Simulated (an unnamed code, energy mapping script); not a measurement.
# NaNiO2: exchange couplings from total energies, part 2 of 2

Wanted: the magnetic order of NaNiO2, its couplings and an estimate of its ordering temperature, by PBE+U (7.2 eV).

PBE with U = 7.2 eV on Ni d, ortho-atomic projectors; plane waves, U on orthogonalised atomic orbitals unless named otherwise, collinear spin, no spin–orbit coupling.

So far. Step 4 (Order 2: compensated +−, cell A of 8 atoms): The run ends antiferromagnetic, 24.64 meV a magnetic atom above the parallel order of its cell (energies taken at zero occupation width, not the printed F). Step 5 (Parallel start in cell B (8 atoms)): The run ends ferromagnetic. For each magnetic atom its energy differs from the parallel run of the first cell by -1.69 meV, an error that one common reference would have brought in.

## 6. Compensated +− start in cell B (8 atoms)

This order reverses 0 of the 2 neighbours at 2.86 Å, 4 of the 4 neighbours at 3.02 Å and 4 of the 4 neighbours at 5.47 Å, counted for an average magnetic atom.

Contents of input.yaml:

```yaml
crystal:
  lattice:
    - [0.0, -2.86, 0.0]
    - [5.33, 0.0, 0.0]
    - [-1.957659261, 0.0, 5.235997538]
  atoms:
    - { symbol: Na, position: [0.0, 0.5, 0.5] }
    - { symbol: Na, position: [0.5, 0.0, 0.5] }
    - { symbol: Ni, position: [0.0, 0.0, 0.0], spin: 2.0 }
    - { symbol: Ni, position: [0.5, 0.5, 0.0], spin: -2.0 }
    - { symbol: O, position: [0.0, 0.278, 0.795] }
    - { symbol: O, position: [0.5, 0.778, 0.795] }
    - { symbol: O, position: [0.0, 0.722, 0.205] }
    - { symbol: O, position: [0.5, 0.222, 0.205] }
magnetization:
  spin_polarized: true
kpoints:
  mp_grid: { grid: [8, 5, 4] }
hamiltonian:
  xc: pbe
  hubbard:
    sites:
      - { species: Ni, l: d, u_eff: 7.2 }
      - { site: 2, l: d, u_eff: 7.2, starting_ns: [{ spin: up, occupation_matrix: ni2_major }, { spin: down, occupation_matrix: ni2_minor }] }
      - { site: 3, l: d, u_eff: 7.2, starting_ns: [{ spin: up, occupation_matrix: ni2_minor }, { spin: down, occupation_matrix: ni2_major }] }
    projectors: ortho-atomic
    occupation_matrices:
      ni2_major:
        matrix:
          - [0.998, -0.001, 0.0, 0.0, 0.0]
          - [-0.001, 0.992, 0.0, -0.005, 0.0]
          - [0.0, 0.0, 0.873, 0.0, 0.081]
          - [0.0, -0.005, 0.0, 0.993, 0.0]
          - [0.0, 0.0, 0.081, 0.0, 0.945]
      ni2_minor:
        matrix:
          - [0.996, 0.034, 0.0, 0.027, 0.0]
          - [0.034, 0.492, 0.0, -0.403, 0.0]
          - [0.0, 0.0, 0.522, 0.0, 0.339]
          - [0.027, -0.403, 0.0, 0.677, 0.0]
          - [0.0, 0.0, 0.339, 0.0, 0.757]
scf:
  occupations: { method: fermi_dirac, width: 0.05 }
output:
  eigenvalues: true
```

Run with:

```bash
$ dft run input.yaml --threads 4 --pin off --max-ram 8192MiB --backend cpu --events-out ev --progress --plain --runs-dir out
```

Numbers of over 12 decimals in the logs are rounded to 6 here.

The log of the run:

```text
[...]
Crystal: 8 atoms, lattice volume = 79.816 Å³
Basis set: ecut = 420 eV, 1567 PW (Γ)
Bands: 50, of which v1, the nominal top of the filled ones, is band 39 counted from 1 (38 counted from 0)
Symmetry: 4 space group operations
[...]
k-points: 55 of 160
[...]
Starting moments: Σ|m| = 4 μB on 2 of 8 sites
[...]
k-point 0 ↑: bands = [... 35 lower, 7.6960, 7.8777, 8.0639, 8.6829, 9.7955, 12.2045, 12.4178, 13.5176, ... 7 higher]
  k-point 1 ↑: bands = [... 35 lower, 7.2789, 7.8443, 7.9895, 8.6242, 9.8099, 12.2121, 12.4498, 14.2008, ... 7 higher]
  k-point 2 ↑: bands = [... 35 lower, 7.1092, 7.8115, 7.9370, 8.5736, 9.8235, 12.2196, 12.4591, 15.6410, ... 7 higher]
  k-point 54 ↓: bands = [... 35 lower, 6.8248, 7.0303, 7.3246, 8.6078, 9.3457, 12.0743, 12.5171, 17.4943, ... 7 higher]
Occupation matrices written to <dir>
[key lines of the parts left out:]
SCF converged after 17 iterations
Magnetization: 0.0000 μB (39.0000 up, 39.0000 down)
Free energy (F): -16915.953975 eV
Fermi energy:    8.747405 eV
```

Run time: 4.3 s. Hardware: 4 threads of Arm Neoverse V2, shared host; peak memory 0.63 GiB.

The run ends antiferromagnetic, 5.95 meV a magnetic atom above the parallel order of its cell (energies taken at zero occupation width, not the printed F).

## 7. Parallel start in cell C (8 atoms)

A new cell needs its own zero of energy.

This run holds the same structure in another cell (b 5.330 → 3.024 Å, c 5.590 → 10.567 Å, α 110.5 → 96.8°, γ 90.0 → 118.2°).

Contents of input.yaml:

```yaml
crystal:
  lattice:
    - [0.0, 2.86, 0.0]
    - [2.665, -1.43, 0.0]
    - [-1.414681478, 0.0, -10.471995076]
  atoms:
    - { symbol: Na, position: [0.75, 0.5, 0.25] }
    - { symbol: Na, position: [0.25, 0.5, 0.75] }
    - { symbol: Ni, position: [0.5, 0.0, 0.5], spin: 2.0 }
    - { symbol: Ni, position: [0.0, 0.0, 0.0], spin: 2.0 }
    - { symbol: O, position: [0.3805, 0.761, 0.1025] }
    - { symbol: O, position: [0.8805, 0.761, 0.6025] }
    - { symbol: O, position: [0.1195, 0.239, 0.3975] }
    - { symbol: O, position: [0.6195, 0.239, 0.8975] }
magnetization:
  spin_polarized: true
kpoints:
  mp_grid: { grid: [9, 9, 2] }
hamiltonian:
  xc: pbe
  hubbard:
    sites:
      - { species: Ni, l: d, u_eff: 7.2 }
      - { site: 2, l: d, u_eff: 7.2, starting_ns: [{ spin: up, occupation_matrix: ni2_major }, { spin: down, occupation_matrix: ni2_minor }] }
      - { site: 3, l: d, u_eff: 7.2, starting_ns: [{ spin: up, occupation_matrix: ni2_major }, { spin: down, occupation_matrix: ni2_minor }] }
    projectors: ortho-atomic
    occupation_matrices:
      ni2_major:
        matrix:
          - [0.998, -0.001, 0.0, 0.0, 0.0]
          - [-0.001, 0.992, 0.0, -0.005, 0.0]
          - [0.0, 0.0, 0.873, 0.0, 0.081]
          - [0.0, -0.005, 0.0, 0.993, 0.0]
          - [0.0, 0.0, 0.081, 0.0, 0.945]
      ni2_minor:
        matrix:
          - [0.996, 0.034, 0.0, 0.027, 0.0]
          - [0.034, 0.492, 0.0, -0.403, 0.0]
          - [0.0, 0.0, 0.522, 0.0, 0.339]
          - [0.027, -0.403, 0.0, 0.677, 0.0]
          - [0.0, 0.0, 0.339, 0.0, 0.757]
scf:
  occupations: { method: fermi_dirac, width: 0.05 }
output:
  eigenvalues: true
```

The log of the run:

```text
[...]
Crystal: 8 atoms, lattice volume = 79.816 Å³
Basis set: ecut = 420 eV, 1543 PW (Γ)
Bands: 50, of which v1, the nominal top of the filled ones, is band 39 counted from 1 (38 counted from 0)
Symmetry: 8 space group operations
[...]
k-points: 50 of 162
[...]
Starting moments: Σ|m| = 4 μB on 2 of 8 sites
[...]
k-point 0 ↑: bands = [... 35 lower, 8.0143, 8.0153, 8.1057, 8.9257, 9.0068, 9.7622, 9.8330, 13.3966, ... 7 higher]
  k-point 1 ↑: bands = [... 35 lower, 7.9783, 8.0565, 8.0565, 8.9687, 8.9687, 9.7984, 9.7984, 14.1390, ... 7 higher]
  k-point 2 ↑: bands = [... 35 lower, 7.8945, 7.9317, 7.9398, 8.4936, 8.5701, 9.7374, 9.7991, 13.9668, ... 7 higher]
  k-point 49 ↓: bands = [... 35 lower, 6.7715, 7.7163, 7.7163, 12.0425, 12.0425, 12.3380, 12.3380, 17.6491, ... 7 higher]
Occupation matrices written to <dir>
[key lines of the parts left out:]
SCF converged after 16 iterations
Magnetization: 2.0000 μB (40.0000 up, 38.0000 down)
Free energy (F): -16915.963690 eV
Fermi energy:    8.823877 eV
```

Run time: 7.2 s. Hardware: 4 threads; peak memory 0.63 GiB.

The run ends ferromagnetic. For each magnetic atom its energy differs from the parallel run of the first cell by 0.87 meV, an error that one common reference would have brought in.

## 8. Run 6 (compensated +−; cell C, 8 atoms)

This order reverses 0 of the 2 neighbours at 2.86 Å, 0 of the 4 neighbours at 3.02 Å and 4 of the 4 neighbours at 5.47 Å, counted for an average magnetic atom.

Edit input.yaml of step 7 so:

```diff
@@ -9,3 +9,3 @@
     - { symbol: Ni, position: [0.5, 0.0, 0.5], spin: 2.0 }
-    - { symbol: Ni, position: [0.0, 0.0, 0.0], spin: 2.0 }
+    - { symbol: Ni, position: [0.0, 0.0, 0.0], spin: -2.0 }
     - { symbol: O, position: [0.3805, 0.761, 0.1025] }
@@ -24,3 +24,3 @@
       - { site: 2, l: d, u_eff: 7.2, starting_ns: [{ spin: up, occupation_matrix: ni2_major }, { spin: down, occupation_matrix: ni2_minor }] }
-      - { site: 3, l: d, u_eff: 7.2, starting_ns: [{ spin: up, occupation_matrix: ni2_major }, { spin: down, occupation_matrix: ni2_minor }] }
+      - { site: 3, l: d, u_eff: 7.2, starting_ns: [{ spin: up, occupation_matrix: ni2_minor }, { spin: down, occupation_matrix: ni2_major }] }
     projectors: ortho-atomic
```

The log of the run:

```text
[...]
Crystal: 8 atoms, lattice volume = 79.816 Å³
Basis set: ecut = 420 eV, 1543 PW (Γ)
Bands: 50, of which v1, the nominal top of the filled ones, is band 39 counted from 1 (38 counted from 0)
Symmetry: 4 space group operations
[...]
k-points: 50 of 162
[...]
Starting moments: Σ|m| = 4 μB on 2 of 8 sites
[...]
k-point 0 ↑: bands = [... 35 lower, 7.9174, 7.9820, 8.0758, 8.9660, 9.8032, 12.2611, 12.3466, 13.5077, ... 7 higher]
  k-point 1 ↑: bands = [... 35 lower, 7.8588, 7.9789, 8.0599, 8.9678, 9.8040, 12.2610, 12.3700, 14.1169, ... 7 higher]
  k-point 2 ↑: bands = [... 35 lower, 7.8505, 7.9116, 7.9437, 8.5318, 9.7740, 12.2509, 12.2877, 13.9936, ... 7 higher]
  k-point 49 ↓: bands = [... 35 lower, 6.7831, 7.6324, 7.7054, 8.1939, 9.1503, 12.0263, 12.3267, 17.6460, ... 7 higher]
Occupation matrices written to <dir>
[key lines of the parts left out:]
SCF converged after 15 iterations
Magnetization: 0.0000 μB (39.0000 up, 39.0000 down)
Free energy (F): -16915.953905 eV
Fermi energy:    8.845276 eV
```

It took 3.8 s on 4 threads; peak memory 0.61 GiB; 14 s of CPU time.

The run ends antiferromagnetic, 4.68 meV a magnetic atom above the parallel order of its cell (energies taken at zero occupation width, not the printed F).

## 9. Parallel start in cell D (8 atoms)

The parallel order again, as the reference for this cell.

This run holds the same structure in another cell (a 2.860 → 3.024 Å, b 3.024 → 5.050 Å, c 10.567 → 5.474 Å, α 96.8 → 106.9°, β 90.0 → 90.6°, γ 118.2 → 93.6°).

Contents of input.yaml:

```yaml
crystal:
  lattice:
    - [-2.665, 1.43, 0.0]
    - [2.665, 4.29, 0.0]
    - [-0.707340739, -1.43, -5.235997538]
  atoms:
    - { symbol: Na, position: [0.0, 0.5, 0.5] }
    - { symbol: Na, position: [0.5, 0.0, 0.5] }
    - { symbol: Ni, position: [0.5, 0.5, 0.0], spin: 2.0 }
    - { symbol: Ni, position: [0.0, 0.0, 0.0], spin: 2.0 }
    - { symbol: O, position: [0.4805, 0.2415, 0.205] }
    - { symbol: O, position: [0.9805, 0.7415, 0.205] }
    - { symbol: O, position: [0.5195, 0.7585, 0.795] }
    - { symbol: O, position: [0.0195, 0.2585, 0.795] }
magnetization:
  spin_polarized: true
kpoints:
  mp_grid: { grid: [7, 5, 4] }
hamiltonian:
  xc: pbe
  hubbard:
    sites:
      - { species: Ni, l: d, u_eff: 7.2 }
      - { site: 2, l: d, u_eff: 7.2, starting_ns: [{ spin: up, occupation_matrix: ni2_major }, { spin: down, occupation_matrix: ni2_minor }] }
      - { site: 3, l: d, u_eff: 7.2, starting_ns: [{ spin: up, occupation_matrix: ni2_major }, { spin: down, occupation_matrix: ni2_minor }] }
    projectors: ortho-atomic
    occupation_matrices:
      ni2_major:
        matrix:
          - [0.998, -0.001, 0.0, 0.0, 0.0]
          - [-0.001, 0.992, 0.0, -0.005, 0.0]
          - [0.0, 0.0, 0.873, 0.0, 0.081]
          - [0.0, -0.005, 0.0, 0.993, 0.0]
          - [0.0, 0.0, 0.081, 0.0, 0.945]
      ni2_minor:
        matrix:
          - [0.996, 0.034, 0.0, 0.027, 0.0]
          - [0.034, 0.492, 0.0, -0.403, 0.0]
          - [0.0, 0.0, 0.522, 0.0, 0.339]
          - [0.027, -0.403, 0.0, 0.677, 0.0]
          - [0.0, 0.0, 0.339, 0.0, 0.757]
scf:
  occupations: { method: fermi_dirac, width: 0.05 }
output:
  eigenvalues: true
```

The log of the run:

```text
[...]
Crystal: 8 atoms, lattice volume = 79.816 Å³
Basis set: ecut = 420 eV, 1557 PW (Γ)
Bands: 50, of which v1, the nominal top of the filled ones, is band 39 counted from 1 (38 counted from 0)
Symmetry: 4 space group operations
[...]
k-points: 71 of 140
[...]
Starting moments: Σ|m| = 4 μB on 2 of 8 sites
[...]
k-point 0 ↑: bands = [... 35 lower, 7.8212, 8.0142, 8.1056, 8.7217, 8.9260, 9.3649, 9.7609, 13.3963, ... 7 higher]
  k-point 1 ↑: bands = [... 35 lower, 7.3182, 7.9782, 8.0563, 8.6521, 8.9691, 9.2987, 9.7971, 14.1387, ... 7 higher]
  k-point 2 ↑: bands = [... 35 lower, 6.8740, 7.9436, 8.0151, 8.5724, 9.0072, 9.2449, 9.8317, 15.5900, ... 7 higher]
  k-point 70 ↓: bands = [... 35 lower, 7.0019, 7.0657, 7.2053, 12.0415, 12.1214, 12.3910, 12.4568, 17.5370, ... 7 higher]
Occupation matrices written to <dir>
[key lines of the parts left out:]
SCF converged after 16 iterations
Magnetization: 2.0000 μB (40.0000 up, 38.0000 down)
Free energy (F): -16915.966068 eV
Fermi energy:    8.815637 eV
```

Elapsed: 11 s, on 4 threads; peak memory 0.73 GiB.

The run ends ferromagnetic. For each magnetic atom its energy differs from the parallel run of the first cell by -0.72 meV, an error that one common reference would have brought in.

## 10. Run 8 (compensated +−; cell D, 8 atoms)

This order reverses 2 of the 2 neighbours at 2.86 Å, 2 of the 4 neighbours at 3.02 Å and 2 of the 4 neighbours at 5.47 Å, counted for an average magnetic atom.

Edit input.yaml of step 9 so:

```diff
@@ -9,3 +9,3 @@
     - { symbol: Ni, position: [0.5, 0.5, 0.0], spin: 2.0 }
-    - { symbol: Ni, position: [0.0, 0.0, 0.0], spin: 2.0 }
+    - { symbol: Ni, position: [0.0, 0.0, 0.0], spin: -2.0 }
     - { symbol: O, position: [0.4805, 0.2415, 0.205] }
@@ -24,3 +24,3 @@
       - { site: 2, l: d, u_eff: 7.2, starting_ns: [{ spin: up, occupation_matrix: ni2_major }, { spin: down, occupation_matrix: ni2_minor }] }
-      - { site: 3, l: d, u_eff: 7.2, starting_ns: [{ spin: up, occupation_matrix: ni2_major }, { spin: down, occupation_matrix: ni2_minor }] }
+      - { site: 3, l: d, u_eff: 7.2, starting_ns: [{ spin: up, occupation_matrix: ni2_minor }, { spin: down, occupation_matrix: ni2_major }] }
     projectors: ortho-atomic
```

The log of the run:

```text
[...]
Crystal: 8 atoms, lattice volume = 79.816 Å³
Basis set: ecut = 420 eV, 1557 PW (Γ)
Bands: 50, of which v1, the nominal top of the filled ones, is band 39 counted from 1 (38 counted from 0)
Symmetry: 2 space group operations
[...]
k-points: 71 of 140
[...]
Starting moments: Σ|m| = 4 μB on 2 of 8 sites
[...]
k-point 0 ↑: bands = [... 35 lower, 7.6330, 7.8273, 8.0420, 8.7918, 9.5221, 12.1217, 12.3887, 13.5150, ... 7 higher]
  k-point 1 ↑: bands = [... 35 lower, 7.2745, 7.7927, 7.9620, 8.7872, 9.4960, 12.1106, 12.4341, 14.1986, ... 7 higher]
  k-point 2 ↑: bands = [... 35 lower, 7.2515, 7.7584, 7.9076, 8.7787, 9.4727, 12.1023, 12.4558, 15.6389, ... 7 higher]
  k-point 70 ↓: bands = [... 35 lower, 6.8684, 7.0984, 7.2397, 8.1458, 9.2141, 11.9793, 12.3940, 17.5363, ... 7 higher]
Occupation matrices written to <dir>
[key lines of the parts left out:]
SCF converged after 19 iterations
Magnetization: 0.0000 μB (39.0000 up, 39.0000 down)
Free energy (F): -16915.922780 eV
Fermi energy:    8.769940 eV
```

Wall time 6.6 s (4 threads); peak memory 0.7 GiB.

The run ends antiferromagnetic, 21.40 meV a magnetic atom above the parallel order of its cell (energies taken at zero occupation width, not the printed F).

## 11. Mapping onto a Heisenberg model

Each energy difference is a sum of couplings weighted by the pairs that the order reverses. A few near shells are fitted to the differences by least squares. Energies are those extrapolated to zero occupation width, not the free energies F.

The orders that converged (zero: parallel moments in the same cell):

| order | atoms | energy (meV a magnetic atom) | moments (μB) | moments kept as typed | opposed neighbours at 2.86, 3.02, 5.47 Å |
| --- | --- | --- | --- | --- | --- |
| parallel in cell A | 8 | 0.00 | 1.33 | yes | 0, 0, 0 |
| compensated +− in cell A | 8 | 24.64 | 1.29 | yes | 2, 2, 2 |
| parallel in cell B | 8 | 0.00 | 1.33 | yes | 0, 0, 0 |
| compensated +− in cell B | 8 | 5.95 | 1.32 | yes | 0, 4, 4 |
| parallel in cell C | 8 | 0.00 | 1.33 | yes | 0, 0, 0 |
| compensated +− in cell C | 8 | 4.68 | 1.32 | yes | 0, 0, 4 |
| parallel in cell D | 8 | 0.00 | 1.33 | yes | 0, 0, 0 |
| compensated +− in cell D | 8 | 21.40 | 1.30 | yes | 2, 2, 2 |

Fitted to E = −Σ J e·e over ordered pairs of unit vectors (J > 0 favours parallel moments):

| pair | distance (Å) | neighbours | J (meV) |
| --- | --- | --- | --- |
| Ni–Ni | 2.86 | 2 | 5.01 |
| Ni–Ni | 3.02 | 4 | 0.158 |
| Ni–Ni | 5.47 | 4 | 0.585 |

These orders cannot tell some unfitted shells from fitted ones: the value at 2.86 Å holds J(2.86) + J(5.33) and the value at 3.02 Å holds J(3.02) + J(5.05); other unfitted shells add to the values wholly or in part. No temperature is drawn.

Adding the shell at 5.59 Å gives 5.4, -0.25, 0.99 and -0.81 meV, an exact solve that tests nothing.

Limits of this fit: some orders are gapless and others have a gap; the parallel runs differ by 2.6 meV between cells, so mesh or basis is not converged.

## 12. Comparison

The first set of orders, under PBE+U (1.2 eV), took 4 min of CPU time summed over its finished orders (seed run apart), these 3.7 min.

| quantity | this set | first set |
| --- | --- | --- |
| J at 2.86 Å, meV | 5.01 | 0.543 |
| J at 3.02 Å, meV | 0.158 | 1.17 |
| J at 5.47 Å, meV | 0.585 | -0.0396 |

The coupling that led in the first set goes from 1.17 to 0.158 meV.

## 13. Summary of results

```yaml
lowest_order_tried: parallel
largest_fitted_value_a_combination_of_shells_ni_ni_at_2p86_a: 5.01 meV
```

**Reading.** Of the orders tried, NaNiO2 prefers parallel moments under PBE+U (7.2 eV). The coupling at 2.86 Å is 9.2 times that of the first set, at 0.93 times the CPU time. The largest fitted value is 5.0 meV, at 2.86 Å. It is a combination of shells that these orders cannot split, so neither its size nor its sign can be laid on that pair alone. The orders also reverse pairs at 5.05, 5.33 and 5.59 Å, which are not fitted, so the fitted values hold their part too. No fitted order reverses the pairs at 5.72 and 6.05 Å, so their coupling is unknown and is set to zero in the model. With 4 differences for 3 couplings the fit misses by 1.6 meV at most, which is not small: farther shells, terms beyond the Heisenberg form or the mesh can cause that. In the fitted orders moments change by up to 2.6 % against the parallel run of the same cell, so their size stays put. With a near shell that the orders cannot separate, no temperature is given. The fit is in doubt: some orders are gapless and others have a gap and the parallel runs differ by 2.6 meV between cells, so mesh or basis is not converged. The couplings are then rough, the small ones most of all.

[Logs and program files are shortened in this print: banners, set-up blocks, solver, clock and traceback lines can be left out without a mark of their own.]

[Logs are printed without paths, hosts, clocks, repeated set-up lines and the standing remarks that a program may print on its own settings, such as how far it seeks lower states.]

[Hosts, paths, dates, database ids (printed as entryN), source tags and the programs' standing remarks are cut or masked in the printed files.]

[Where a cell is said to come from a database of computed structures, the database is the Materials Project.]
